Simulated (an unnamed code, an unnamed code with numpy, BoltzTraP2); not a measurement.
# CdF2: deformation potentials from strained cells, part 2 of 2

What does a small strain do to the gap and valleys of CdF2? The cell was relaxed beforehand at this level; its volume lies 5.0 % under that of the starting entry.

unnamed code; DFT LDA, scalar-relativistic, plane waves, PAW.

So far. Step 6 (Strained cell: along z, +0.5 %): At this level the gap is 2.99 eV on the k-mesh of the self-consistent run, which can miss the band edges. Step 7 (Strained cell: along z, -0.5 %): The run ends at a pressure of 0.64 GPa.

### 9. Strained cell: shear along [111], -0.5 %

The opposite sign, so that central differences cancel the even orders.

The cell differs from the one that the last finished run ended in (a 3.765 → 3.727 Å, b 3.765 → 3.727 Å, c 3.765 → 3.727 Å, α 59.3 → 60.7°, β 59.3 → 60.7°, γ 59.3 → 60.7°).

input.yaml reads:

```yaml
crystal:
  lattice:
    - [-0.0264870993, 2.6354663777, 2.6354663777]
    - [2.6354663777, -0.0264870993, 2.6354663777]
    - [2.6354663777, 2.6354663777, -0.0264870993]
  atoms:
    - { symbol: Cd, position: [0.0, 0.0, 0.0] }
    - { symbol: F, position: [0.25, 0.25, 0.25] }
    - { symbol: F, position: [0.75, 0.75, 0.75] }
kpoints:
  mp_grid: { grid: [6, 6, 6] }
hamiltonian:
  xc: lda
scf:
  occupations: { method: gaussian, width: 0.01 }
  n_extra_bands: 6
output:
  forces: true
  stress: true
  eigenvalues: true
  eigenstates:
    kpoints:
      - [0.0, 0.0, 0.0]
      - [-0.250000142, 0.5, 0.249999858]
      - [0.5, -0.250000142, 0.249999858]
      - [-0.250000142, 0.249999858, 0.5]
  write_potential: true
  volumetric_format: npy
relax:
  adjacent_minimum: "off"
  f_tol: 0.002
  max_steps: 30
```

Run with:

```
dft run input.yaml --threads 2 --pin off --max-ram 5120MiB --backend cpu --events-out ev --progress --plain --runs-dir out
```

Numbers of over 12 decimals in the logs are rounded to 6 here.

The log of the run:

```text
[...]
Crystal: 3 atoms, lattice volume = 37.162 Å³
Basis set: ecut = 420 eV, 725 PW (Γ)
Bands: 23, of which v1, the nominal top of the filled ones, is band 17 counted from 1 (16 counted from 0)
Symmetry: 12 space group operations
[...]
k-points: 32 of 216
[...]
k-point 31: bands = [... 13 lower, 4.7003, 4.7003, 6.4320, 6.4320, 14.1972, 15.8161, 21.3184, 21.3184, ... 2 higher]
--- Relaxed structure (3 steps of the walk, 3 accepted, 0 SCFs on fresh bases) ---
  F+E_penalty+E_count = -9706.35064803 eV   max|allowed force component| = 2.529e-5 eV/Å
  atoms:
    - { symbol: Cd, position: [0, 0, 0] }
    - { symbol: F, position: [0.250685, 0.250685, 0.250685] }
    - { symbol: F, position: [0.749315, 0.749315, 0.749315] }
[key lines of the parts left out:]
SCF converged after 5 iterations
Free energy (F): -9706.350648 eV
Fermi energy:    8.296803 eV
P = ⅓ Tr σ = 0.0213 GPa (0.213 kbar)
```

Wall time 2.4 s (2 threads of Arm Neoverse V2, shared host); peak memory 0.33 GiB.

From the run's Fermi level; bands 1 to 17 are filled. Levels at the listed points:

```
   k1     k2    k3  band 15 (eV)  band 16 (eV)  band 17 (eV)  band 18 (eV)  band 19 (eV)  band 20 (eV)
    0      0     0        -1.911        -1.911        -1.855         1.507         10.96         10.96
-0.25    0.5  0.25        -3.133        -2.232        -1.486         6.752         9.711         10.25
  0.5  -0.25  0.25        -3.133        -2.232        -1.486         6.752         9.711         10.25
-0.25   0.25   0.5        -3.133        -2.232        -1.486         6.752         9.711         10.25
```

### 10. Deformation potentials

Levels of different cells share no zero. Differences between bands need none; single edges are taken against the potential at the nuclei and a deep semicore band.

This step: DFT LDA, scalar-relativistic, plane waves, PAW (unnamed code with numpy post-processing).

This step gave:

```
bulk modulus                            : 127 GPa
conduction volume potential             : -2.144 eV, from the deepest semicore band
valence volume potential                : 1.474 eV, from the deepest semicore band
C11                                     : 205.2 GPa
C12                                     : 87.7 GPa
C44                                     : 25.2 GPa
volume deformation potential of the gap : -3.618 eV, dE_gap/dlnV
pressure coefficient of the gap         : 28.5 meV/GPa
```

Central differences at +-0.005; hydro per unit volume strain; trig: xy = yz = xz; mean over a degenerate set; potential at the nuclei: smooth potential under a Gaussian of 0.2 Å, mean over atoms; neither reference gives absolute potentials. Deformation, by row:

```
strain        band  point  kx (Å⁻¹)  ky (Å⁻¹)  kz (Å⁻¹)  dE/d(strain), from the electrostatic potential at the nuclei (eV)  the same from the deepest semicore band (eV)  lowest branch less the mean (eV)  highest branch less the mean (eV)
 hydro  conduction      Γ         0         0         0                                                             -4.823                                        -2.144                                 -                                  -
 hydro     valence      W         0     0.593    -1.186                                                             -1.205                                         1.474                                 -                                  -
    zz  conduction      Γ         0         0         0                                                             -4.825                                         -2.14                                 -                                  -
    zz     valence      W         0     0.593    -1.186                                                             -1.514                                         1.171                                 -                                  -
    zz     valence      W         0     1.186     0.593                                                              -0.59                                         2.095                                 -                                  -
  trig  conduction      Γ         0         0         0                                                              0.012                                         0.002                                 -                                  -
  trig     valence      W         0     0.593    -1.186                                                             -0.019                                        -0.029                                 -                                  -
```

One per cent more volume, by uniform scaling, moves the gap of 2.99 eV by -36 meV.

### 11. Outcome

```json
{
 "bulk modulus": "127 GPa",
 "conduction volume potential": "-2.144 eV, from the deepest semicore band",
 "valence volume potential": "1.474 eV, from the deepest semicore band",
 "C11": "205.2 GPa",
 "C12": "87.7 GPa",
 "C44": "25.2 GPa",
 "volume deformation potential of the gap": "-3.618 eV, dE_gap/dlnV",
 "pressure coefficient of the gap": "28.5 meV/GPa"
}
```

The gap changes by -3.62 eV per unit of uniform volume strain, and by 28 meV per GPa of hydrostatic pressure. Uniform shrinking of the cell opens the gap. Differences between bands need no reference. Shifts of a single edge depend on the reference, and neither one used here is absolute. Spin–orbit coupling is left out, which can shift and split bands of the heavier elements. Heavy hole masses rest on level differences of a few meV, which the changing plane-wave count disturbs at this cutoff; they can be off by a quarter.

[Launcher and loader lines and one remark on files are left out of these logs.]

[Logs are printed without paths, hosts, clocks, repeated set-up lines and the standing remarks that a program may print on its own settings, such as how far it seeks lower states.]

[Hosts, paths, dates, database ids (printed as entryN), source tags and the programs' standing remarks are cut or masked in the printed files.]
